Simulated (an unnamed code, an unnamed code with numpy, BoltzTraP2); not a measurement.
# How the level of theory moves the band edges of CdTe, part 2 of 2

Wanted: gap, extrema and masses of CdTe under several levels of theory at one cell.

unnamed code; DFT PBEsol, scalar-relativistic, plane waves, PAW (the session's first sound run).

So far, gap on the ground-state mesh (eV): step 2 (the cell as tabulated, PBEsol) 0.757; step 6 (ground state, PBE) 0.873; step 7 (effective masses, PBE) 0.873; step 8 (ground state, r2SCAN) 1.39; step 9 (effective masses, r2SCAN) 1.39.

The database entry behind the starting cell differs from later determinations by our own check (an axis about 1.1 % short against later determinations), so it need not match the best structure at ambient conditions.

**10. Ground state, PBEsol with spin–orbit coupling**

This step: DFT PBEsol, spin-orbit coupling, plane waves, PAW (unnamed code).

Input file input.yaml:

```yaml
crystal:
  lattice:
    - [0.0, 3.205, 3.205]
    - [3.205, 0.0, 3.205]
    - [3.205, 3.205, 0.0]
  atoms:
    - { symbol: Cd, position: [0.0, 0.0, 0.0] }
    - { symbol: Te, position: [0.75, 0.75, 0.75] }
kpoints:
  mp_grid: { grid: [8, 8, 8] }
hamiltonian:
  xc: pbesol
  pseudopotentials: { kind: paw_fr }
scf:
  occupations: { method: gaussian, width: 0.01 }
output:
  forces: true
  stress: true
  eigenvalues: true
  populations: true
magnetization:
  noncollinear: true
  spin_orbit: true
```

Command:

```
dft run input.yaml --threads 4 --pin off --max-ram 9216MiB --backend cpu --events-out ev --progress --plain --runs-dir out
```

Numbers of over 12 decimals in the logs are rounded to 6 here.

Output:

```text
[...]
non-collinear run that drives no moment, with spin-orbit: no starting moment large enough to seed its density (crystal.atoms[].spin), no starting occupations that ask for one, no magnetisation constraint and no magnetic field, so the semilocal B_xc is pinned to zero
Crystal: 2 atoms, lattice volume = 65.844 Å³
[...]
k-point 2: bands = [... 32 lower, 7.0566, 7.0566, 7.5886, 7.6092, 9.7631, 9.7631, 12.7916, 12.7916, ... 4 higher]
  k-point 28: bands = [... 32 lower, 5.0118, 5.4679, 5.4720, 5.4919, 11.8823, 12.3055, 12.3691, 12.4410, ... 4 higher]
--- Löwdin populations: 2 sites ---
  site symbol       q [e]
     0     Cd     18.8551
     1     Te     16.9160
  spilling = 0.006359 (of n_electrons = 36.000000)
[key lines of the parts left out:]
SCF converged after 7 iterations
Magnetization: |M| = 0.0000 μB,  M = (+0.0000, +0.0000, +0.0000) μB
Free energy (F): -15091.623375 eV
Fermi energy:    8.320059 eV
P = ⅓ Tr σ = 1.6718 GPa (16.718 kbar)
```

Wall time 3.4 s (4 threads of Intel Xeon Platinum 8559C (Emerald Rapids), shared host); peak memory 0.71 GiB.

This step gave:

- free energy: -15091.6234 eV
- pressure: 1.672 GPa
- energy per atom: -7545.8117 eV
- gap on the ground-state mesh: 0.4841 eV
- direct gap on the ground-state mesh: 0.4841 eV

For the gap on the ground-state mesh, step 4 gave 0.611 eV; this run, with PBEsol spin-orbit, gives 0.484 eV.

**11. Effective masses, PBEsol with spin–orbit coupling**

input.yaml, the sections that differ from step 10:

```yaml
scf:
  occupations: { method: gaussian, width: 0.01 }
  n_extra_bands: 16
output:
  eigenvalues: true
  eigenstates:
    kpoints:
      - [0.0, 0.0, 0.0]
      - [0.0, 0.004080733, 0.004080733]
      - [0.004080733, 0.0, 0.004080733]
      - [0.004080733, 0.004080733, 0.0]
      - [0.002885514, 0.002885514, 0.005771028]
      - [-0.002885514, 0.002885514, 0.0]
      - [0.002885514, 0.005771028, 0.002885514]
      - [-0.002885514, 0.0, 0.002885514]
      [... 98 more points cut here ...]
checkpoint:
  read: start.run
  write: ck
  compress: false
  write_wavefunctions: false
  write_every: 100000
# crystal, kpoints, hamiltonian, magnetization: as in step 10
```

Output:

```text
[...]
Crystal: 2 atoms, lattice volume = 65.844 Å³
Basis set: ecut = 420 eV, 1243 PW (Γ)
Bands: 52, of which v1, the nominal top of the filled ones, is band 36 counted from 1 (35 counted from 0)
Symmetry: 24 space group operations + 24 with time reversal
[...]
k-points: 29 of 512 (time reversal used)
[...]
k-point 0: bands = [... 32 lower, 8.0779, 8.0779, 8.0779, 8.0779, 8.5620, 8.5620, 12.0961, 12.0961, ... 12 higher]
  k-point 1: bands = [... 32 lower, 7.4196, 7.4196, 7.9144, 7.9304, 9.4709, 9.4709, 12.2639, 12.2639, ... 12 higher]
  k-point 2: bands = [... 32 lower, 7.0565, 7.0565, 7.5885, 7.6091, 9.7631, 9.7631, 12.7916, 12.7916, ... 12 higher]
  k-point 28: bands = [... 32 lower, 5.0117, 5.4678, 5.4719, 5.4918, 11.8823, 12.3054, 12.3692, 12.4410, ... 12 higher]
[key lines of the parts left out:]
SCF converged after 3 iterations
Magnetization: |M| = 0.0000 μB,  M = (+0.0000, +0.0000, +0.0000) μB
Free energy (F): -15091.623378 eV
Fermi energy:    8.320026 eV
```

It took 10 s on 4 threads; peak memory 0.76 GiB.

This step gave:

```yaml
gap: 0.4842 eV
valence_splittings: 0.8749 eV below the top, at the valence-band maximum
split_off_energy_at_gamma: 0.8749 eV
gap_on_the_ground_state_mesh: 0.4842 eV
direct_gap_on_the_ground_state_mesh: 0.4842 eV
least_direct_gap_at_the_extrema: 0.4842 eV
```

Principal masses from central differences at 0.008 and 0.03 1/Å; none where several bands meet, where no mass tensor could be fitted or where the gap at the point is too small for a parabola. Band extrema:

```
      band  point  k1  k2  k3  valleys in the zone  degeneracy  E - E_VBM (eV)  direct gap there (eV)  m1 (m_e)  m2 (m_e)  m3 (m_e)  DOS mass of one valley (m_e)  conductivity mass (m_e)  non-parabolicity (1/eV)
conduction      Γ   0   0   0                    1           2          0.4842                 0.4842    0.0492    0.0492    0.0492                        0.0492                   0.0492                      1.9
   valence      Γ   0   0   0                    1           4               0                 0.4842         -         -         -                             -                        -                        -
```

The gap goes from 0.76 eV at the first level to 0.48 eV, with spin–orbit coupling as the only change.

**12. Ground state, r2SCAN with spin–orbit coupling**

The same cell under r2SCAN with spin–orbit coupling, with the cutoff that its files recommend.

This step: DFT r2SCAN, spin-orbit coupling, plane waves, PAW (unnamed code).

input.yaml, the sections that differ from step 11:

```yaml
hamiltonian:
  xc: r2scan
  pseudopotentials: { kind: paw_fr }
scf:
  occupations: { method: gaussian, width: 0.01 }
output:
  forces: true
  stress: true
  eigenvalues: true
  populations: true
# crystal, kpoints, magnetization: as in step 11
# checkpoint: removed
```

Output:

```text
[...]
Crystal: 2 atoms, lattice volume = 65.844 Å³
Basis set: ecut = 500 eV, 1687 PW (Γ), exchange–correlation on 144×144×144 points (64 copies of the dense FFT grid, shifted against one another)
Bands: 44, of which v1, the nominal top of the filled ones, is band 36 counted from 1 (35 counted from 0)
[...]
k-point 2: bands = [... 32 lower, 6.9624, 6.9624, 7.4717, 7.4923, 10.1831, 10.1831, 13.1762, 13.1762, ... 4 higher]
  k-point 28: bands = [... 32 lower, 4.8764, 5.3286, 5.3472, 5.3698, 12.2432, 12.6252, 12.6372, 12.6977, ... 4 higher]
--- Löwdin populations: 2 sites ---
  site symbol       q [e]
     0     Cd     18.8101
     1     Te     16.9789
  spilling = 0.005861 (of n_electrons = 36.000000)
[key lines of the parts left out:]
SCF converged after 7 iterations
Magnetization: |M| = 0.0000 μB,  M = (+0.0000, +0.0000, +0.0000) μB
Free energy (F): -15244.622582 eV
Fermi energy:    8.521636 eV
P = ⅓ Tr σ = 3.2127 GPa (32.127 kbar)
```

Run time: 6.9 s. Hardware: 4 threads; peak memory 0.97 GiB.

Numbers from this step:

```
free energy                         : -15244.6226 eV
pressure                            : 3.213 GPa
energy per atom                     : -7622.3113 eV
gap on the ground-state mesh        : 1.123 eV
direct gap on the ground-state mesh : 1.123 eV
```

Against step 10 (now r2SCAN spin-orbit and cutoff 500 eV), the gap on the ground-state mesh goes from 0.484 to 1.12 eV and the pressure goes from 1.67 GPa to 3.21 GPa. The first move goes the expected way: in the generalised Kohn-Sham scheme the meta-GGA's τ-dependent potential widens gaps.

**13. Effective masses, r2SCAN with spin–orbit coupling**

input.yaml, the sections that differ from step 12:

```yaml
scf:
  occupations: { method: gaussian, width: 0.01 }
  n_extra_bands: 16
output:
  eigenvalues: true
  eigenstates:
    kpoints:
      - [0.0, 0.0, 0.0]
      - [0.0, 0.004080733, 0.004080733]
      - [0.004080733, 0.0, 0.004080733]
      - [0.004080733, 0.004080733, 0.0]
      - [0.002885514, 0.002885514, 0.005771028]
      - [-0.002885514, 0.002885514, 0.0]
      - [0.002885514, 0.005771028, 0.002885514]
      - [-0.002885514, 0.0, 0.002885514]
      [... 151 more points cut here ...]
checkpoint:
  read: start.run
  write: ck
  compress: false
  write_wavefunctions: false
  write_every: 100000
# crystal, kpoints, hamiltonian, magnetization: as in step 12
```

Output:

```text
[...]
Crystal: 2 atoms, lattice volume = 65.844 Å³
Basis set: ecut = 500 eV, 1687 PW (Γ), exchange–correlation on 144×144×144 points (64 copies of the dense FFT grid, shifted against one another)
Bands: 52, of which v1, the nominal top of the filled ones, is band 36 counted from 1 (35 counted from 0)
Symmetry: 24 space group operations + 24 with time reversal
[...]
k-point 0: bands = [... 32 lower, 7.9600, 7.9600, 7.9600, 7.9600, 9.0831, 9.0831, 12.4809, 12.4809, ... 12 higher]
  k-point 1: bands = [... 32 lower, 7.3461, 7.3461, 7.7983, 7.8141, 9.8814, 9.8814, 12.6422, 12.6422, ... 12 higher]
  k-point 2: bands = [... 32 lower, 6.9624, 6.9624, 7.4717, 7.4923, 10.1831, 10.1831, 13.1762, 13.1762, ... 12 higher]
  k-point 28: bands = [... 32 lower, 4.8764, 5.3286, 5.3472, 5.3697, 12.2432, 12.6252, 12.6372, 12.6977, ... 12 higher]
[key lines of the parts left out:]
SCF converged after 3 iterations
Magnetization: |M| = 0.0000 μB,  M = (+0.0000, +0.0000, +0.0000) μB
Free energy (F): -15244.622582 eV
Fermi energy:    8.521613 eV
```

Wall time 24 s (4 threads); peak memory 1.2 GiB.

This step gave:

| Quantity | Value |
| --- | --- |
| gap | 1.123 eV |
| valence splittings | 0.8435 eV below the top, at the valence-band maximum |
| split-off energy at Γ | 0.8435 eV |
| least direct gap at the extrema | 1.123 eV |

Principal masses from central differences at 0.008 and 0.03 1/Å; none where several bands meet, where no mass tensor could be fitted or where the gap at the point is too small for a parabola. Band extrema:

```
      band  point  k1  k2    k3  valleys in the zone  degeneracy  E - E_VBM (eV)  direct gap there (eV)  m1 (m_e)  m2 (m_e)  m3 (m_e)  DOS mass of one valley (m_e)  conductivity mass (m_e)  non-parabolicity (1/eV)
conduction      Γ   0   0     0                    1           2           1.123                  1.123     0.093     0.093     0.093                         0.093                    0.093                      0.9
conduction      L   0   0  -0.5                    4           2           2.012                  2.874     0.164     0.164      2.14                         0.387                    0.237                        -
   valence      Γ   0   0     0                    1           4               0                  1.123         -         -         -                             -                        -                        -
```

The gap goes from 0.76 eV at the first level to 1.12 eV.

**14. The levels side by side**

This step: a comparison of the levels above (unnamed code with numpy post-processing).

Conductivity masses. Electrons: from the curvature at the edge. Holes: thermal values at 300 K, over all valleys and branches. CPU times add up the ground-state, band and mass runs of each level on shared hosts; where the first level's ground state is a relaxation, they do not compare like with like.

```
                           level  gap (eV)  VBM  CBM  electron conductivity mass (mₑ)  hole conductivity mass (mₑ)  CPU (s)
                     PBEsol, PAW     0.757    Γ    Γ                           0.0611                        0.535       25
                        LDA, PAW     0.611    Γ    Γ                           0.0501                        0.552       23
                        PBE, PAW     0.873    Γ    Γ                           0.0699                        0.561       27
                     r2SCAN, PAW     1.387    Γ    Γ                           0.0991                        0.581       45
PBEsol, spin-orbit coupling, PAW     0.484    Γ    Γ                           0.0492                        0.522      101
r2SCAN, spin-orbit coupling, PAW     1.123    Γ    Γ                            0.093                        0.531      198
```

**15. What came out**

```yaml
pbesol_paw: gap 0.76 eV, Γ to Γ, electron conductivity mass 0.0611 mₑ
lda_paw: gap 0.61 eV, Γ to Γ, electron conductivity mass 0.0501 mₑ
pbe_paw: gap 0.87 eV, Γ to Γ, electron conductivity mass 0.0699 mₑ
r2scan_paw: gap 1.39 eV, Γ to Γ, electron conductivity mass 0.0991 mₑ
pbesol_spin_orbit_coupling_paw: gap 0.48 eV, Γ to Γ, electron conductivity mass 0.0492 mₑ
r2scan_spin_orbit_coupling_paw: gap 1.12 eV, Γ to Γ, electron conductivity mass 0.093 mₑ
```

**Reading.** The electron mass follows the gap, from 0.049 to 0.099 mₑ, so it needs a level that gets the gap right. At the common cell the levels leave pressures from 0.0 to 4.2 GPa; each relaxed on its own would give another gap. Spin–orbit coupling changes the gap by -0.27 eV. The widest gap comes from a level without spin–orbit coupling, which acts on the edges that have heavy-atom p or d character. Every level here is semilocal, and such functionals tend to give gaps that are too small, so their spread is no measure of the error. All levels share one cell, so the differences come from the level of theory, with the cutoffs and files that go with it.

[Launcher and loader lines and one remark on files are left out of these logs.]

[Logs are printed without paths, hosts, clocks, repeated set-up lines and the standing remarks that a program may print on its own settings, such as how far it seeks lower states.]

[Hosts, paths, dates, database ids (printed as entryN), source tags and the programs' standing remarks are cut or masked in the printed files.]
